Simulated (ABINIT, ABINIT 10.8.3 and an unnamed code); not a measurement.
# CdWO4 (P2/c): one GW calculation in two programs

Wanted: a cross-check of GW on CdWO4 (P2/c) between programs and kinds of potentials.

Method: LDA and many-body steps on it, plane waves, in ABINIT 10.8.3 and the unnamed code.

**1. The starting structure**

The structure is monoclinic, space group P2/c (No. 13). Conventional cell: a = 5.040 Å, b = 5.870 Å, c = 5.084 Å, α = 90.00°, β = 91.48°, γ = 90.00°. Nearest to Cd lie 6 O at 2.20 to 2.43 Å. W has 6 O at 1.78 to 2.15 Å nearest. Nearest to O lie 2 W at 1.92 to 2.15 Å and 1 Cd at 2.20 Å. Nearest to O lie 1 W at 1.78 Å and 2 Cd at 2.28 to 2.43 Å. Farther neighbours and most contacts between anions are not listed.

The cell and positions come from the Crystallography Open Database and are kept as given unless a step says otherwise. Spin-orbit coupling is left out unless a step names it.

**2. Empty states on the mesh, 2×2×2 mesh, 281 bands**

This step: ABINIT 10.8.3; DFT, LDA, plane waves, norm-conserving pseudopotentials.

The sums over transitions need many empty states on a uniform mesh; this step solves for them.

File run.abi:

```
acell 3*1.0 Angstrom
rprim 
  5.040000000000 -0.000000000000 -0.000000000000
  -0.000000000000 5.870100000000 -0.000000000000
  -0.130957318200 -0.000000000000 5.082413107100
ntypat 3
znucl 48 74 8
natom 12
typat 1 1 2 2 3 3 3 3 3 3 3 3
xred 
  0.500000000000 0.697290000000 0.250000000000
  0.500000000000 0.302710000000 0.750000000000
  0.000000000000 0.178550000000 0.250000000000
  0.000000000000 0.821450000000 0.750000000000
  0.201800000000 0.095500000000 0.950400000000
  0.798200000000 0.095500000000 0.549600000000
  0.798200000000 0.904500000000 0.049600000000
  0.201800000000 0.904500000000 0.450400000000
  0.242000000000 0.370300000000 0.383900000000
  0.758000000000 0.370300000000 0.116100000000
  0.758000000000 0.629700000000 0.616100000000
  0.242000000000 0.629700000000 0.883900000000
pp_dirpath "pseudos"
pseudos "Cd.upf, W.upf, O.upf"
ecut 47
ngkpt 2 2 2
nshiftk 1
shiftk 0 0 0
kptopt 1
chksymbreak 0
iscf -2
irdden 1
istwfk *1
nband 281
nbdbuf 24
tolwfr 1e-09
nstep 60
prtvol 0
indata_prefix "in"
outdata_prefix "out"
tmpdata_prefix "tmp"
```

Command:

```bash
OMP_NUM_THREADS=1 mpirun -n 4 abinit run.abi > log
```

Numbers of over 12 decimals in the logs are rounded to 6 here.

Log:

```text
.Version 10.8.3 of ABINIT. v10.8.2 released Aug 2026.

 Symmetries : space group P2/c (# 13); Bravais mP (primitive monocl.)
[... echo of the input left out ...]
== DATASET  1 ==================================================================
-   mpi_nproc: 4, omp_nthreads: 1 (-1 if OMP is not activated)

--- !DatasetInfo
iteration_state: {dtset: 1, }
dimensions: {natom: 12, nkpt: 8, mband: 281, nsppol: 1, nspinor: 1, nspden: 1, mpw: 15656, }
cutoff_energies: {ecut:  47.0, pawecutdg:  -1.0, }
[...]
2.58525    2.59463    2.60822    2.61104    2.62943    2.64143    2.64188    2.64617
   2.65071    2.66125    2.67131    2.67149    2.68123    2.69222    2.70877    2.72373
   2.73490
 prteigrs : prtvol=0 or 1, do not print more k-points.

== END DATASET(S) ==============================================================
================================================================================

 -outvars: echo values of variables after computation  --------
            nband         281
             nkpt           8
          spgroup          13
 [... the other variables as echoed above ...]

 Calculation completed.
```

The job ended after 16 min (4 MPI ranks of Intel Xeon Platinum 8488C (Sapphire Rapids), shared host; peak memory 1.1 GiB).

This step gave:

```
gap                                                           : 2.998 eV
k of the valence top                                          : 0, 0.5, 0
k of the conduction bottom                                    : 0, 0.5, 0
least direct gap                                              : 2.998 eV
k points computed                                             : 8
lowest point of the top converged band, above the valence top : 63.1892 eV
```

On this mesh the gap is 2.998 eV.

The density comes from a self-consistent run that is not shown.

**3. Screening, 2×2×2 mesh, 139 bands, screening to 98 eV**

The RPA dielectric matrix is built and inverted for each q.

This step: RPA screening on LDA, plane waves, norm-conserving pseudopotentials.

run.abi: that of step 2 with these lines changed.

```diff
@@ -30,10 +30,11 @@
 chksymbreak 0
-iscf -2
-irdden 1
 istwfk *1
-nband 281
-nbdbuf 24
-tolwfr 1e-09
-nstep 60
-prtvol 0
+occopt 1
+irdwfk 1
+optdriver 3
+nband 139
+ecuteps 3.6
+inclvkb 2
+awtr 1
+symchi 1
 indata_prefix "in"
```

Log:

```text
.Version 10.8.3 of ABINIT. v10.8.2 released Aug 2026.

 Symmetries : space group P2/c (# 13); Bravais mP (primitive monocl.)
[... echo of the input left out ...]
== DATASET  1 ==================================================================
-   mpi_nproc: 4, omp_nthreads: 1 (-1 if OMP is not activated)

--- !DatasetInfo
iteration_state: {dtset: 1, }
dimensions: {natom: 12, nkpt: 8, mband: 139, nsppol: 1, nspinor: 1, nspden: 1, mpw: 15656, }
cutoff_energies: {ecut:  47.0, pawecutdg:  -1.0, }
electrons: {nelect:   1.16000000E+02, charge:   0.00000000E+00, occopt:   1.00000000E+00, tsmear:   1.00000000E-02, }

 SCREENING: Calculation of the susceptibility and dielectric matrices

 Based on a program developped by R.W. Godby, V. Olevano, G. Onida, and L. Reining.
 Incorporated in ABINIT by V. Olevano, G.-M. Rignanese, and M. Torrent.
.Using double precision arithmetic ; gwpc =  8

[... cell and pseudopotentials left out ...]
--------------------------------------------------------------------------------

 ==== K-mesh for the wavefunctions ====
 Number of points in the irreducible wedge :     8
[... list of points left out ...]
 Together with  4 symmetry operations and time-reversal symmetry
 yields     8 points in the full Brillouin Zone.

 ==== Q-mesh for the screening function ====
 Number of points in the irreducible wedge :     8
[... list of points left out ...]
 Together with  4 symmetry operations and time-reversal symmetry
 yields     8 points in the full Brillouin Zone.

 setmesh: FFT mesh size selected  =    40x   45x   40
          total number of points  =        72000

 vcoul_init : cutoff-mode = AUXILIARY_FUNCTION
 q-points for optical limit:   1
     1)      0.000010    0.000020    0.000030

- screening: taking advantage of time-reversal symmetry
- Maximum band index for partially occupied states nbvw = 58
- Remaining bands to be divided among processors   nbcw = 81
- Number of bands treated by each node ~20

 Number of electrons calculated from density =  116.0000; Expected =  116.0000
 average of density, n =  0.114318
 r_s =    1.2782
 omega_plasma =   32.6147 [eV]

 calculating chi0 at frequencies [eV] :
  1    0.000000E+00    0.000000E+00
  2    0.000000E+00    3.261469E+01

--------------------------------------------------------------------------------
  q-point number  1        q = ( 0.000000, 0.000000, 0.000000) [r.l.u.]
--------------------------------------------------------------------------------
[... chi0 elements left out ...]
 For q-point:  0.000010 0.000020 0.000030
  dielectric constant =   5.0163
  dielectric constant without local fields =   5.6400

  Average fulfillment of the sum rule on Im[epsilon] for q-point    1 :     35.99  [%]
[... wings left out ...]
  q-point number  2        q = ( 0.500000, 0.000000, 0.000000) [r.l.u.]
--------------------------------------------------------------------------------
[... chi0 elements left out ...]
  Average fulfillment of the sum rule on Im[epsilon] for q-point    2 :     42.38  [%]

 [... 6 further q-points ...]
```

Wall time 5.9 min (4 MPI ranks); peak memory 5.1 GiB.

Numbers from this step:

```yaml
eps_infinity_with_local_fields_on_this_mesh_along_the_program_s_q_direction: 5.016
the_same_without_local_fields: 5.64
plasma_frequency: 32.61 eV
plane_waves_in_the_screening_matrix: 327
```

Local fields lower ε∞ by 11 %. On a Γ-centred mesh this coarse the value itself is usually too large, while a short band sum pulls it down.

**4. ABINIT, norm-conserving, Godby-Needs plasmon pole**

The self-energy is evaluated for the states that the input lists, and the levels follow from it, in one-shot runs by the linearised quasiparticle equation.

This step: G0W0 on LDA, plane waves, norm-conserving pseudopotentials.

run.abi: that of step 3 with these lines changed.

```diff
@@ -33,8 +33,17 @@
 irdwfk 1
-optdriver 3
+optdriver 4
 nband 139
+gwcalctyp 0
+ecutsigx 47
+symsigma 1
+nkptgw 2
+kptgw 
+  0.0000000000 0.5000000000 0.0000000000
+  0.0000000000 0.0000000000 0.0000000000
+bdgw 
+  57 61
+  57 60
 ecuteps 3.6
-inclvkb 2
-awtr 1
-symchi 1
+irdscr 1
+ppmodel 1
 indata_prefix "in"
```

Log:

```text
.Version 10.8.3 of ABINIT. v10.8.2 released Aug 2026.

 Symmetries : space group P2/c (# 13); Bravais mP (primitive monocl.)
[... echo of the input left out ...]
== DATASET  1 ==================================================================
-   mpi_nproc: 4, omp_nthreads: 1 (-1 if OMP is not activated)

--- !DatasetInfo
iteration_state: {dtset: 1, }
dimensions: {natom: 12, nkpt: 8, mband: 139, nsppol: 1, nspinor: 1, nspden: 1, mpw: 15656, }
cutoff_energies: {ecut:  47.0, pawecutdg:  -1.0, }
electrons: {nelect:   1.16000000E+02, charge:   0.00000000E+00, occopt:   1.00000000E+00, tsmear:   1.00000000E-02, }

 SIGMA: Calculation of the GW corrections

 Based on a program developped by R.W. Godby, V. Olevano, G. Onida, and L. Reining.
 Incorporated in ABINIT by V. Olevano, G.-M. Rignanese, and M. Torrent.
.Using double precision arithmetic ; gwpc =  8

[... cell and pseudopotentials left out ...]
--------------------------------------------------------------------------------

 ==== K-mesh for the wavefunctions ====
 Number of points in the irreducible wedge :     8
[... list of points left out ...]
 Together with  4 symmetry operations and time-reversal symmetry
 yields     8 points in the full Brillouin Zone.

 ==== Q-mesh for screening function ====
 Number of points in the irreducible wedge :     8
[... list of points left out ...]
 Together with  4 symmetry operations and time-reversal symmetry
 yields     8 points in the full Brillouin Zone.

 vcoul_init : cutoff-mode = AUXILIARY_FUNCTION
 q-points for optical limit:   1
     1)      0.000010    0.000020    0.000030
 setmesh: FFT mesh size selected  =    60x   72x   60
          total number of points  =       259200

 Number of electrons calculated from density =  116.0000; Expected =  116.0000
 average of density, n =  0.114318
 r_s =    1.2782
 omega_plasma =   32.6147 [eV]

 === KS Band Gaps ===
  >>>> For spin  1
   Minimum direct gap =   2.9976 [eV], located at k-point      :   0.0000  0.5000  0.0000
   Fundamental gap    =   2.9976 [eV], Top of valence bands at :   0.0000  0.5000  0.0000
                                       Bottom of conduction at :   0.0000  0.5000  0.0000
 SIGMA fundamental parameters:
 PLASMON POLE MODEL  1
 number of plane-waves for SigmaX                15641
 number of plane-waves for SigmaC and W            327
 number of plane-waves for wavefunctions         15641
 number of bands                                   139
 number of independent spin polarizations            1
 number of spinorial components                      1
 number of k-points in IBZ                           8
 number of q-points in IBZ                           8
 number of symmetry operations                       4
 number of k-points in BZ                            8
 number of q-points in BZ                            8
 number of frequencies for dSigma/dE                 9
 frequency step for dSigma/dE [eV]                0.25
 number of omega for Sigma on real axis              0
 max omega for Sigma on real axis  [eV]           0.00
 zcut for avoiding poles [eV]                     0.10

 EPSILON^-1 parameters (SCR file):
 dimension of the eps^-1 matrix on file            327
 dimension of the eps^-1 matrix used               327
 number of plane-waves for wavefunctions         15641
 number of bands                                   139
 number of q-points in IBZ                           8
 number of frequencies                               2
 number of real frequencies                          1
 number of imag frequencies                          1

 matrix elements of self-energy operator (all in [eV])

 Perturbative Calculation

--- !SelfEnergy_ee
iteration_state: {dtset: 1, }
kpoint     : [   0.000,    0.500,    0.000, ]
spin       : 1
KS_gap     :    2.998
QP_gap     :    5.003
Delta_QP_KS:    2.005
data: !SigmaeeData |
     Band     E0 <VxcDFT>   SigX SigC(E0)      Z dSigC/dE  Sig(E)    E-E0       E
       57   4.958 -19.439 -24.445   5.104   0.776  -0.289 -19.363   0.076   5.034
       58   5.524 -20.960 -25.788   4.976   0.786  -0.273 -20.844   0.116   5.640
       59   8.521 -17.109 -11.449  -3.094   0.827  -0.210 -14.987   2.121  10.642
       60   9.410 -16.657 -11.695  -3.075   0.821  -0.218 -15.107   1.550  10.960
       61   9.411 -18.189 -11.695  -3.075   0.821  -0.218 -15.381   2.809  12.220

--- !SelfEnergy_ee
iteration_state: {dtset: 1, }
kpoint     : [   0.000,    0.000,    0.000, ]
spin       : 1
KS_gap     :    3.643
QP_gap     :    5.646
Delta_QP_KS:    2.003
data: !SigmaeeData |
     Band     E0 <VxcDFT>   SigX SigC(E0)      Z dSigC/dE  Sig(E)    E-E0       E
       57   5.217 -19.763 -24.770   5.144   0.776  -0.289 -19.657   0.107   5.324
       58   5.262 -20.830 -25.536   4.824   0.787  -0.270 -20.737   0.093   5.355
       59   8.904 -17.169 -11.869  -2.751   0.822  -0.216 -15.072   2.097  11.001
       60   9.354 -18.087 -12.337  -3.007   0.818  -0.223 -15.844   2.243  11.597

== END DATASET(S) ==============================================================
================================================================================

 -outvars: echo values of variables after computation  --------
           etotal      0.0000000000E+00
            nband         139
             nkpt           8
          spgroup          13
 [... the other variables as echoed above ...]

 Calculation completed.
```

Wall time 24 s (4 MPI ranks); peak memory 2.9 GiB.

This step gave:

```yaml
g0w0_gap_on_the_points_computed: 5.002 eV
starting_gap_on_the_mesh: 2.998 eV
k_of_the_valence_top: 0, 0.5, 0
k_of_the_conduction_bottom: 0, 0.5, 0
z_at_the_valence_top: 0.786
z_at_the_conduction_bottom: 0.827
least_direct_g0w0_gap_on_the_computed_points: 5.002 eV
```

The gap on the mesh goes from 3.00 eV to 5.00 eV, a correction of +2.00 eV.

**5. Screening, 2×2×2 mesh, 139 bands, screening to 98 eV**

This step: RPA screening on LDA, plane waves, norm-conserving pseudopotentials.

run.abi: that of step 4 with these lines changed.

```diff
@@ -33,17 +33,14 @@
 irdwfk 1
-optdriver 4
+optdriver 3
 nband 139
-gwcalctyp 0
-ecutsigx 47
-symsigma 1
-nkptgw 2
-kptgw 
-  0.0000000000 0.5000000000 0.0000000000
-  0.0000000000 0.0000000000 0.0000000000
-bdgw 
-  57 61
-  57 60
 ecuteps 3.6
-irdscr 1
-ppmodel 1
+inclvkb 2
+awtr 1
+symchi 1
+gwcalctyp 2
+nfreqre 16
+freqremax 40 eV
+nfreqim 8
+spmeth 1
+nomegasf 120
 indata_prefix "in"
```

Log:

```text
.Version 10.8.3 of ABINIT. v10.8.2 released Aug 2026.

 Symmetries : space group P2/c (# 13); Bravais mP (primitive monocl.)
[... echo of the input left out ...]
== DATASET  1 ==================================================================
-   mpi_nproc: 4, omp_nthreads: 1 (-1 if OMP is not activated)

--- !DatasetInfo
iteration_state: {dtset: 1, }
dimensions: {natom: 12, nkpt: 8, mband: 139, nsppol: 1, nspinor: 1, nspden: 1, mpw: 15656, }
cutoff_energies: {ecut:  47.0, pawecutdg:  -1.0, }
electrons: {nelect:   1.16000000E+02, charge:   0.00000000E+00, occopt:   1.00000000E+00, tsmear:   1.00000000E-02, }

 SCREENING: Calculation of the susceptibility and dielectric matrices

 Based on a program developped by R.W. Godby, V. Olevano, G. Onida, and L. Reining.
 Incorporated in ABINIT by V. Olevano, G.-M. Rignanese, and M. Torrent.
.Using double precision arithmetic ; gwpc =  8

[... cell and pseudopotentials left out ...]
--------------------------------------------------------------------------------

 ==== K-mesh for the wavefunctions ====
 Number of points in the irreducible wedge :     8
[... list of points left out ...]
 Together with  4 symmetry operations and time-reversal symmetry
 yields     8 points in the full Brillouin Zone.

 ==== Q-mesh for the screening function ====
 Number of points in the irreducible wedge :     8
[... list of points left out ...]
 Together with  4 symmetry operations and time-reversal symmetry
 yields     8 points in the full Brillouin Zone.

 setmesh: FFT mesh size selected  =    40x   45x   40
          total number of points  =        72000

 vcoul_init : cutoff-mode = AUXILIARY_FUNCTION
 q-points for optical limit:   1
     1)      0.000010    0.000020    0.000030

- screening: taking advantage of time-reversal symmetry
- Maximum band index for partially occupied states nbvw = 58
- Remaining bands to be divided among processors   nbcw = 81
- Number of bands treated by each node ~20

 Number of electrons calculated from density =  116.0000; Expected =  116.0000
 average of density, n =  0.114318
 r_s =    1.2782
 omega_plasma =   32.6147 [eV]

 calculating chi0 at frequencies [eV] :
  1    0.000000E+00    0.000000E+00
  2    2.666667E+00    0.000000E+00
  3    5.333333E+00    0.000000E+00
[...]
23    0.000000E+00    8.306395E+01
 24    0.000000E+00    1.169549E+02

--------------------------------------------------------------------------------
  q-point number  1        q = ( 0.000000, 0.000000, 0.000000) [r.l.u.]
--------------------------------------------------------------------------------
[... chi0 elements left out ...]
  [... further frequencies ...]

 No. of calculated frequencies >  15, stop printing
 For q-point:  0.000010 0.000020 0.000030
  dielectric constant =   5.0606
  dielectric constant without local fields =   5.6963

  Average fulfillment of the sum rule on Im[epsilon] for q-point    1 :     35.99  [%]
[... wings left out ...]
  q-point number  2        q = ( 0.500000, 0.000000, 0.000000) [r.l.u.]
--------------------------------------------------------------------------------
[... chi0 elements left out ...]
  [... further frequencies ...]

 No. of calculated frequencies >  15, stop printing
  Average fulfillment of the sum rule on Im[epsilon] for q-point    2 :     42.38  [%]

 [... 6 further q-points ...]
```

Elapsed: 6.5 min, on 4 MPI ranks; peak memory 5.8 GiB.

Numbers from this step:

| Property | Result |
| --- | --- |
| ε∞ with local fields, on this mesh, along the program's q direction | 5.061 |
| the same without local fields | 5.696 |
| plasma frequency | 32.61 eV |
| plane waves in the screening matrix | 327 |

(Part 1 of 3 ends here.)

[Paths, hosts, dates, memory and timing lines, banners, echoed tables and standing remarks are left out of the program output.]

[Logs are printed without paths, hosts, clocks, repeated set-up lines and the standing remarks that a program may print on its own settings, such as how far it seeks lower states.]

[Runs of the session that timed out or met a known fault of the program may be left out.]

[Hosts, paths, dates, database ids (printed as entryN), source tags and the programs' standing remarks are cut or masked in the printed files.]

[G0W0 gaps are taken among the corrected bands and points alone; a level outside them can change the order at an edge.]

[Where the unnamed code stands beside ABINIT at settings called matched, ABINIT's density can come from a denser mesh and the files from another edition; pairs whose starting gaps differed by over 0.03 eV were left out, so agreement reads better than it is.]
